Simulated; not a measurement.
**NaF (Fm-3m): F_i (8-fold void), q = −1**

One charge state (−1) of a self-interstitial in NaF (Fm-3m), run in a cell of 54 host atoms with 1 F put in.

Calculated with an electronic-structure code; plane-wave PAW DFT, PBEsol, HSE06 and PBE0 form with 0.526 exact exchange; relaxation and single points of a defect supercell at fixed charge in a uniform background.

### 1. The structure

The cell holds 55 atoms: 27 Na and 28 F. Its edges and angles: a = 9.816 Å, b = 9.816 Å, c = 9.816 Å, α = 60.0°, β = 60.0°, γ = 60.0°. It derives from NaF (space group Fm-3m). Nearest the centre at fractional (0.250, 0.250, 0.917): F55 at 0.00 Å, Na25 at 2.00 Å, F6 at 2.00 Å, Na29 at 2.00 Å, F12 at 2.00 Å, Na7 at 2.00 Å, Na19 at 2.00 Å, F24 at 2.00 Å. The cell carries charge −1.

As a file:

```xyz
55
Lattice="0.0000 6.9412 6.9412 6.9412 0.0000 6.9412 6.9412 6.9412 0.0000" Properties=species:S:1:pos:R:3 pbc="T T T"
Na    0.0000    0.0000    0.0000
F     2.3138    2.3138    2.3138
Na    2.3137    2.3137    0.0000
F     4.6275    4.6275    2.3138
Na    4.6275    4.6275    0.0000
F     6.9412    6.9412    2.3138
Na    2.3137    0.0000    2.3137
F     4.6275    2.3138    4.6275
Na    4.6274    2.3137    2.3137
F     6.9412    4.6275    4.6275
Na    6.9412    4.6275    2.3137
F     9.2550    6.9412    4.6275
Na    4.6275    0.0000    4.6275
F     6.9412    2.3138    6.9412
Na    6.9412    2.3137    4.6275
F     9.2550    4.6275    6.9412
Na    9.2550    4.6275    4.6275
F    11.5687    6.9412    6.9412
Na    0.0000    2.3137    2.3137
F     2.3138    4.6275    4.6275
Na    2.3137    4.6274    2.3137
F     4.6275    6.9412    4.6275
Na    4.6275    6.9412    2.3137
F     6.9412    9.2550    4.6275
Na    2.3137    2.3137    4.6274
F     4.6275    4.6275    6.9412
Na    4.6274    4.6274    4.6274
F     6.9412    6.9412    6.9412
Na    6.9412    6.9412    4.6274
F     9.2550    9.2550    6.9412
Na    4.6275    2.3137    6.9412
F     6.9412    4.6275    9.2550
Na    6.9412    4.6274    6.9412
F     9.2550    6.9412    9.2550
Na    9.2550    6.9412    6.9412
F    11.5687    9.2550    9.2550
Na    0.0000    4.6275    4.6275
F     2.3138    6.9412    6.9412
Na    2.3137    6.9412    4.6275
F     4.6275    9.2550    6.9412
Na    4.6275    9.2550    4.6275
F     6.9412   11.5687    6.9412
Na    2.3137    4.6275    6.9412
F     4.6275    6.9412    9.2550
Na    4.6274    6.9412    6.9412
F     6.9412    9.2550    9.2550
Na    6.9412    9.2550    6.9412
F     9.2550   11.5687    9.2550
Na    4.6275    4.6275    9.2550
F     6.9412    6.9412   11.5687
Na    6.9412    6.9412    9.2550
F     9.2550    9.2550   11.5687
Na    9.2550    9.2550    9.2550
F    11.5687   11.5687   11.5687
F     8.0981    8.0981    3.4706
```

The host's dielectric constants go in as inputs: 1.90 for the electrons alone, 5.29 with the ions, computed on the host (DFPT, PBEsol).

The cell's shortest repeat is 9.8 Å.

### 2. Relaxing the atoms, PBEsol

Random displacements of about 0.05 Å break the site symmetry at the start, so that the relaxation can reach a distorted minimum if there is one. Forces are taken at one point at (¼, ¼, ¼). The cell holds 1 electron more than the neutral one, with a uniform background that keeps it neutral on the whole.

The input, qm1.relax/input.yaml:

```yaml
crystal:
  lattice:
    - [0.0, 2.31374787, 2.31374787]
    - [2.31374787, 0.0, 2.31374787]
    - [2.31374787, 2.31374787, 0.0]
  atoms:
    - { symbol: Na, position: [0.0, 0.0, 0.0] }
    - { symbol: F, position: [0.5, 0.5, 0.5] }
  supercell: [3, 3, 3]
  defects: [{ interstitial: { symbol: F, position: [0.25, 0.25, 0.916667] } }]
total_charge: -1
basis:
  ecutwfc: 420
  xc_grid: 2
hamiltonian:
  xc: pbesol
kpoints:
  mp_grid: { grid: [1, 1, 1], shift: [0.25, 0.25, 0.25] }
scf:
  occupations: { method: fixed }
  max_iter: 80
output:
  forces: true
  charged_corrections:
    epsilon: 1.9
    static_epsilon: 5.29
    defect_position: [0.25, 0.25, 0.916667]
relax:
  f_tol: 0.02
  max_steps: 60
  random_displacement: { amplitude: 0.05, seed: 9761 }
checkpoint:
  write: "../qm1.relax.run"
  compress: false
  write_wavefunctions: true
  write_every: 100000
```

Command:

```console
dft run input.yaml --threads 32 --pin off --max-ram 84787MiB --backend cuda --events-out ev --progress --plain --runs-dir out --max-vram 78GiB
```

Numbers of over 12 decimals in the logs are rounded to 6 here.

Log:

```text
[... repeated set-up lines and file paths are left out, and long positions are rounded to six places ...]
Engine: dft, aarch64-unknown-linux-gnu
Pseudopotentials: kind: paw
Pseudopotential: Na, paw, valence charge 9, recommended cutoff 420 eV (normal), Na.paw
Pseudopotential: F, paw, valence charge 7, recommended cutoff 420 eV (normal), F.paw
Functional definition: PBEsol
  exchange = pbesol_x
  correlation = pbesol_c
device memory: the entry about to start is reckoned to put 3.3 GiB on a device that reports 174.2 GiB free (of which the cap on the GPU budget leaves the run 78.0 GiB)
GPU FFT provider: cuFFT
GPU libraries: cuBLAS 13.8.1, cuFFT 12.4.0, cuSOLVER 12.3.2
GPU matrix products: emulated (plane waves: as basis.precision tells), large ones in fixed point in workspaces of 1.00 GiB
Crystal: 55 atoms, lattice volume = 668.870 Å³
Basis set: ecut = 420 eV, 13107 PW (Γ), exchange–correlation on 144×144×144 points (8 copies of the dense FFT grid, shifted against one another)
Bands: 275, of which v1, the nominal top of the filled ones, is band 220 counted from 1 (219 counted from 0)
Symmetry: 1 space group operations
k-points: 1
Non-local potential: Na, projectors of the file, l = 0: 3, l = 1: 2, l = 2: 1
Non-local potential: F, projectors of the file, l = 0: 2, l = 1: 2, l = 2: 1
PAW form: soft (Blöchl's): semilocal exchange-correlation on the pseudo side does not see the compensation charge
PAW frozen core: Na, regenerated for the run's functional, and the local potential with it (the file was generated under x = pbe(κ = 0.804, μ = 0.219515), c = pbe(β = 0.066725))
PAW frozen core: F, regenerated for the run's functional, and the local potential with it (the file was generated under x = pbe(κ = 0.804, μ = 0.219515), c = pbe(β = 0.066725))
PAW one-centre angular grid: Na, 110 points (default); XC on 64 Gauss nodes
PAW one-centre angular grid: F, 110 points (default); XC on 64 Gauss nodes
Initial density: superposition of atomic densities (neutral atoms scaled as one to the charged cell's electrons: chi_scale 0, normalization atom), corrected by the library's trained network
Initial wavefunctions: pseudopotential atomic-orbital guess
GPU buffer pool allocated for 373248 grid points (all kernels)
GPU transforms: local potential and band sums: pruned to the plane-wave sphere, on 72×72×72
Functional: x = pbesol(κ = 0.804, μ = 0.123457), c = pbesol(β = 0.046)
SCF iter   1: F=—  HF=-62322.294721 eV  |Δ(HF+E_count)|=         —  Δρ=2.05e-2  dr2=2.23e0  Hψ=807
preconditioner: auto → Resta (q_TF=auto, 2.544 Å⁻¹)  ε∞=2.5  [insulator: Δε(μ)=3.581 eV  Ē_g=22.926 eV  n_scr=168 (ndim 8)  ℏωp=28.2 eV  f_vac=0.122  ε∞_Penn≈2.5]
SCF iter   2: F=—  HF=-62321.536606 eV  |Δ(HF+E_count)|=   7.58e-1  Δρ=6.18e-3  dr2=2.27e-1  Hψ=381
SCF iter   3: F=—  HF=-62321.466491 eV  |Δ(HF+E_count)|=   7.01e-2  Δρ=2.43e-3  dr2=7.17e-2  Hψ=381
SCF iter   4: F=—  HF=-62321.439403 eV  |Δ(HF+E_count)|=   2.71e-2  Δρ=6.60e-4  dr2=3.25e-3  Hψ=328
SCF iter   5: F=—  HF=-62321.440089 eV  |Δ(HF+E_count)|=   6.86e-4  Δρ=2.86e-4  dr2=5.57e-4  Hψ=394
SCF iter   6: F=—  HF=-62321.440189 eV  |Δ(HF+E_count)|=   9.97e-5  Δρ=2.34e-4  dr2=1.93e-4  Hψ=352
SCF iter   7: F=-62321.440151 eV  HF=-62321.440148 eV  |Δ(HF+E_count)|=   4.12e-5  Δρ=2.94e-5  dr2=3.44e-6  Hψ=970
SCF 1 converged in 7 iterations: F = -62321.440151 eV  dr2 = 3.44e-6
  greatest PAW one-centre occupation: 0.999 electrons in one spin orbital (limit 2), on the Na atom at site 24 (counted from 0), in its partial waves of l = 0
relax step   1: F+E_penalty+E_count = -62321.44015052 eV  Δ(F+E_penalty+E_count) = +0.000e0 eV  max|allowed force component| = 2.776e0 eV/Å  Δτ_max = 0.0000 Å  (7 SCF iters, dr2 threshold 1.00e-5 eV, accepted)
[... the SCF cycles and remarks between the steps are left out from here to the last step ...]
relax step   2: F+E_penalty+E_count = -62323.69780803 eV  Δ(F+E_penalty+E_count) = -2.258e0 eV  max|allowed force component| = 1.169e0 eV/Å  Δτ_max = 0.1995 Å  (6 SCF iters, dr2 threshold 1.00e-4 eV, accepted)
relax step   3: F+E_penalty+E_count = -62324.59478605 eV  Δ(F+E_penalty+E_count) = -8.970e-1 eV  max|allowed force component| = 1.457e-1 eV/Å  Δτ_max = 0.2000 Å  (6 SCF iters, dr2 threshold 8.54e-5 eV, accepted)
relax step   4: F+E_penalty+E_count = -62324.61705132 eV  Δ(F+E_penalty+E_count) = -2.227e-2 eV  max|allowed force component| = 3.232e-3 eV/Å  Δτ_max = 0.0523 Å  (7 SCF iters, dr2 threshold 1.33e-6 eV, accepted)
iter 1 solved again at ethr=2.40e-11 eV; its pass at ethr=3.10e-3 eV (dr2=1.05e-7 eV) is discarded
SCF iter   1: F=—  HF=-62324.617208 eV  |Δ(HF+E_count)|=         —  Δρ=5.94e-6  dr2=1.22e-7  Hψ=821
SCF iter   2: F=—  HF=-62324.617051 eV  |Δ(HF+E_count)|=   1.56e-4  Δρ=5.78e-6  dr2=1.25e-7  Hψ=510
SCF iter   3: F=-62324.617051 eV  HF=-62324.617051 eV  |Δ(HF+E_count)|=   2.21e-8  Δρ=2.63e-6  dr2=2.66e-8  Hψ=724
SCF 5 converged in 3 iterations: F = -62324.617051 eV  dr2 = 2.66e-8
relax step   5: F+E_penalty+E_count = -62324.61705132 eV  Δ(F+E_penalty+E_count) = -3.056e-10 eV  max|allowed force component| = 3.228e-3 eV/Å  Δτ_max = 0.0000 Å  (3 SCF iters, accepted)
NSCF: frozen V_eff on 1 k-points
the band table was solved once a step of the walk had ended and its energy, with any forces and stress, was formed, with the checks that follow a solve (1232 applications of the Hamiltonian). They found nothing against the state; [...]
SCF converged after 3 iterations
Free energy (F): -62324.617051 eV
Harris-Foulkes:  -62324.617051 eV  (|F-HF|=2.87e-9)
Internal energy: -62324.617051 eV  (E = F + TS)
E sigma→0 (E₀):  -62324.617051 eV
Fermi energy:    2.924968 eV
--- Per-component energies (eV) ---
  E_band       = -6253.362317
  E_kinetic    = 9094.923025
  E_local      = -46071.611128  (includes V_loc(G=0)·N_el)
  E_nonlocal   = 5204.483884
  E_hartree    = 16320.234928
  E_xc         = -3277.463174
  E_vxc        = -4231.476296  (∫ρ·V_xc dr)
  E_paw        = -12265.283358  (= ΣΔE_a)
  E_vpaw       = -2890.212099  (= ΣTr[D̂ρ^β])
  E_aug_tail   = 0.056381  (compensation charges beyond the density's cutoff)
  E_ewald      = -31332.622736
  E_core_change = 2.665126  (= ΣΔE_core)
  E_smearing   = -0.000000  (= −TS)
  E_closure    = -0.000000  (closes the sum)
  E_deformation_potential = -13.122970  (in the stress; not in F)
  Σ components = -62324.617051   (vs F -62324.617051, Δ=0.00e0)
--- Forces (eV/Å), atoms counted from 1 ---
  atom   1  Na    -0.00024048    -0.00091838    -0.00032294
  atom   2  F     -0.00063960     0.00119592    -0.00038135
  [... 3 atoms left out ...]
  atom   6  F      0.00024361    -0.00276211    -0.00002925
  [... 49 more lines of this table ...]
  max |Σ_I F_I| component: 3.55e-5 eV/Å
--- Charged-cell corrections in eV (Makov–Payne, q = -1.000 e, ε = 5.290) ---
  F (periodic)     = -62324.617051  (uncorrected; the corrections below are reported, never added to it)
  E_corr1          = +0.449495  (monopole, q²α_M/2εL)
  F Makov-Payne    = -62324.167556  (F + E_corr1; no measured alignment; for a localised charge, not one spread in a band: unchecked)
  no potential alignment in this run, which stands beside a crystal: run the host's input off dft write-host-input, and read the two finished runs by dft place-levels (neither reads a slab, a wire or a sheet, whose cell leaves a vacuum)
--- Band table (eV) ---
  k-point 0: bands = ["-45.9290", "-45.9248", "-45.9243", "-45.9240", "-45.8871", "-45.8832", "-45.8829", "-45.8827", "-45.8808", [... rest cut ...]
--- Relaxed structure (5 steps of the walk, 5 accepted, 0 SCFs on fresh bases) ---
  F+E_penalty+E_count = -62324.61705132 eV   max|allowed force component| = 3.228e-3 eV/Å
  atoms:
    - { symbol: Na, position: [-0.002359, -0.002976, 0.001829] }
    - { symbol: F, position: [0.148604, 0.148490, 0.221604] }
    [... 3 atoms left out ...]
    - { symbol: F, position: [0.148863, 0.147614, 0.815897] }
  [... 49 more lines of this table ...]
```

Elapsed: 2.8 s, on 1 × NVIDIA GB200 with 32 threads of Arm Neoverse V2, shared host; peak memory 1.3 GiB; 8.9 s of CPU time.

Step by step:

| step | energy less that of the first step (eV) | largest force component (eV/Å) |
| --- | --- | --- |
| 1 | 0.0000 | 2.7755 |
| 2 | -2.2577 | 1.1689 |
| 3 | -3.1546 | 0.1457 |
| 4 | -3.1769 | 0.0032 |
| 5 | -3.1769 | 0.0032 |

The atoms that moved most (Å, from the sites as typed, ahead of the random displacement, the mean shift of all atoms taken out):

| atom | dx | dy | dz | length |
| --- | --- | --- | --- | --- |
| F12 | 0.258 | -0.253 | 0.253 | 0.441 |
| F24 | -0.256 | 0.255 | 0.254 | 0.441 |
| F6 | -0.256 | -0.251 | -0.255 | 0.440 |
| F2 | 0.253 | 0.249 | -0.251 | 0.434 |
| Na13 | 0.039 | -0.010 | 0.011 | 0.041 |
| Na23 | -0.037 | -0.011 | -0.012 | 0.041 |
| Na41 | -0.037 | 0.012 | 0.011 | 0.040 |
| Na29 | -0.026 | -0.022 | 0.022 | 0.040 |

The largest force component ends at 0.0032 eV/Å, within the tolerance of 0.02 eV/Å. The energy fell by 3.18 eV, counted from the randomly displaced start.

Neighbours of F55 at the end:

| atom | distance (Å) |
| --- | --- |
| Na29 | 2.037 |
| Na25 | 2.039 |
| Na7 | 2.039 |
| Na19 | 2.039 |
| F12 | 2.442 |
| F24 | 2.442 |
| F6 | 2.443 |
| F2 | 2.445 |

### 3. Relaxing the atoms, HSE06

A change of functional changes the forces, most of all where a carrier localises, so the structure is relaxed again under HSE06.

The sampling is now the zone centre alone.

The input, qm1.hrelax/input.yaml:

```yaml
crystal:
  checkpoint: "../qm1.relax.run"
  host: checkpoint
total_charge: -1
basis:
  ecutwfc: 420
  xc_grid: 2
hamiltonian:
  xc: hse06
kpoints:
  mp_grid: { grid: [1, 1, 1] }
scf:
  occupations: { method: fixed }
  max_iter: 80
output:
  forces: true
  charged_corrections:
    epsilon: 1.9
    static_epsilon: 5.29
    defect_position: [0.25, 0.25, 0.916667]
relax:
  f_tol: 0.03
  max_steps: 40
  escape_saddle: false
checkpoint:
  read: "../qm1.relax.run"
  write: "../qm1.hrelax.run"
  compress: false
  write_wavefunctions: true
  write_every: 100000
```

Log:

```text
[...]
Warning: checkpoint.read: hamiltonian.xc differs: saved pbesol, current hse06; the SCF iterates under this deck's functional from the saved state
crystal.checkpoint: the structure is that of <dir>, a `relax` run, at its step 5: its result, under pbesol at a charge of -1 e; 55 atoms read, 0 with a starting moment; this deck's functional is hse06; crystal.structure_sha256 for this input is
exact exchange: scf.exx.singularity resolves to wigner_seitz, which cuts the screened interaction at the faces of the exchange supercell's Wigner-Seitz cell, so that each pair interacts once, at the shortest of its separations (the periodic images that this [...]
[...]
davidson cushion auto → on  (no smearing: the cushion is to keep the highest requested band from converging to the state above it; pin scf.eigensolver.cushion to override)
[...]
GPU FFT provider: cuFFT
GPU libraries: cuBLAS 13.8.1, cuFFT 12.4.0, cuSOLVER 12.3.2
[...]
Crystal: 55 atoms, lattice volume = 668.870 Å³
Basis set: ecut = 420 eV, 13107 PW (Γ), exchange–correlation on 144×144×144 points (8 copies of the dense FFT grid, shifted against one another)
Bands: 275, of which v1, the nominal top of the filled ones, is band 220 counted from 1 (219 counted from 0)
Symmetry: 1 space group operations
[...]
k-points: 1
[...]
GPU buffer pool allocated for 373248 grid points (all kernels)
[...]
SCF iter   7: F=-62831.650305 eV  HF=-62831.650304 eV  |Δ(HF+E_count)|=   4.98e-7  Δρ=3.76e-6  dr2=4.12e-8  Hψ=929
SCF 1 converged in 7 iterations: F = -62831.650305 eV  dr2 = 4.12e-8
[...]
Exchange kernel: α = 0.2500, screened, ω = 0.2079 Å⁻¹, Wigner–Seitz truncation, v(0) = 847.1960 eV·Å³, q-mesh 1×1×1, nearest image of the exchange supercell L = 9.82 Å, pair-density grid 40×40×40, without the augmentation charges, whose exchange is taken in [...]
Frozen-core exchange: fock
[...]
SCF iter   7: F=-62832.135191 eV  HF=-62832.135196 eV  |Δ(HF+E_count)|=   1.55e-4  Δρ=3.69e-5  dr2=1.59e-5  Hψ=890
SCF 2 stopped early in 7 iterations: F = -62832.135191 eV  dr2 = 1.59e-5
  Residual-converged pass: ⟨swp⟩=3.0  Hψ=652  notcnv=0  max |occ|·‖R‖ = 5.9e-6 eV (tolerance 6.7e-6 eV)  dr2=1.59e-5  dr2_onsite=4.12e-7  max |Δocc| = 0.0e0
hybrid outer 1: dexx = +9.347e-2 eV, tail = 1.71e-4 eV
SCF iter   1: F=—  HF=-62832.135261 eV  |Δ(HF+E_count)|=         —  Δρ=8.27e-5  dr2=3.06e-5  Hψ=690
[...]
SCF iter   4: F=-62832.135252 eV  HF=-62832.135252 eV  |Δ(HF+E_count)|=   5.23e-8  Δρ=4.38e-6  dr2=8.01e-8  Hψ=832
SCF 3 converged in 4 iterations: F = -62832.135252 eV  dr2 = 8.01e-8
[...]
hybrid outer 2: dexx = +1.799e-6 eV, tail = 2.05e-7 eV, Δε = 2.53e-3 eV (about 9.55e-5 eV left of the loop's levels), ΔF = 7.27e-4 eV/Å (tail 3.03e-4)
relax step   1: F+E_penalty+E_count = -62832.13525241 eV  Δ(F+E_penalty+E_count) = +0.000e0 eV  max|allowed force component| = 2.401e-2 eV/Å  Δτ_max = 0.0000 Å  (18 SCF iters, accepted)
hybrid SCF converged: 2 outer / 11 inner (+7 warm-up), last move |dexx| = 1.80e-6 eV, tail = 2.05e-7 eV
Stability not checked: this state was not tested for a lower state beside it, because the functional holds exact exchange (a hybrid, or Hartree-Fock), whose exchange loop this test does not read (fock_operator; see scf.lower_state_search)
Free energy (F): -62832.135252 eV
[...]
Internal energy: -62832.135252 eV  (E = F + TS)
E sigma→0 (E₀):  -62832.135252 eV
Fermi energy:    1.396122 eV
[...]
--- Forces (eV/Å), atoms counted from 1 ---
  atom   1  Na    -0.00346311    -0.00413041     0.01150948
  atom   2  F      0.02200617     0.02378691    -0.02401483
  [... 3 atoms left out ...]
  atom   6  F     -0.01953327    -0.02252415    -0.01993005
  [... 49 more lines of this table ...]
  max |Σ_I F_I| component: 1.43e-4 eV/Å
--- Charged-cell corrections in eV (Makov–Payne, q = -1.000 e, ε = 5.290) ---
[...]
E_corr1          = +0.449495  (monopole, q²α_M/2εL)
[...]
--- Band table (eV) ---
[...]
guard bands above this table: 25 of the run's 275 bands. The solve was not asked for them (output.publish_guard_bands: true or output.eigenvalues: true publishes all)
--- Relaxed structure (1 steps of the walk, 1 accepted, 0 SCFs on fresh bases) ---
  F+E_penalty+E_count = -62832.13525241 eV   max|allowed force component| = 2.401e-2 eV/Å
  atoms:
    - { symbol: Na, position: [-0.002359, -0.002976, 0.001829] }
    - { symbol: F, position: [0.148604, 0.148490, 0.221604] }
    [... 3 atoms left out ...]
    - { symbol: F, position: [0.148863, 0.147614, 0.815897] }
  [... 49 more lines of this table ...]
```

It took 3 s on 1 × NVIDIA GB200 with 32 threads; peak memory 1.4 GiB.

Hardly anything moved in the relaxation; the energy changed by under 0.2 meV an atom.

The largest force component ends at 0.0240 eV/Å, within the tolerance of 0.03 eV/Å.

[end of part 1 of 2]

[Logs are printed without paths, hosts, clocks, repeated set-up lines and the standing remarks that a program may print on its own settings, such as how far it seeks lower states.]

[Hosts, paths, dates, database ids (printed as entryN), source tags and the programs' standing remarks are cut or masked in the printed files.]

[A defect's name tells the site on which it was built; relaxed atoms can leave that site.]

[For some hosts the program warned that the k-mesh of the response run may be too coarse for force constants and the static dielectric constant; such warnings are not shown here.]
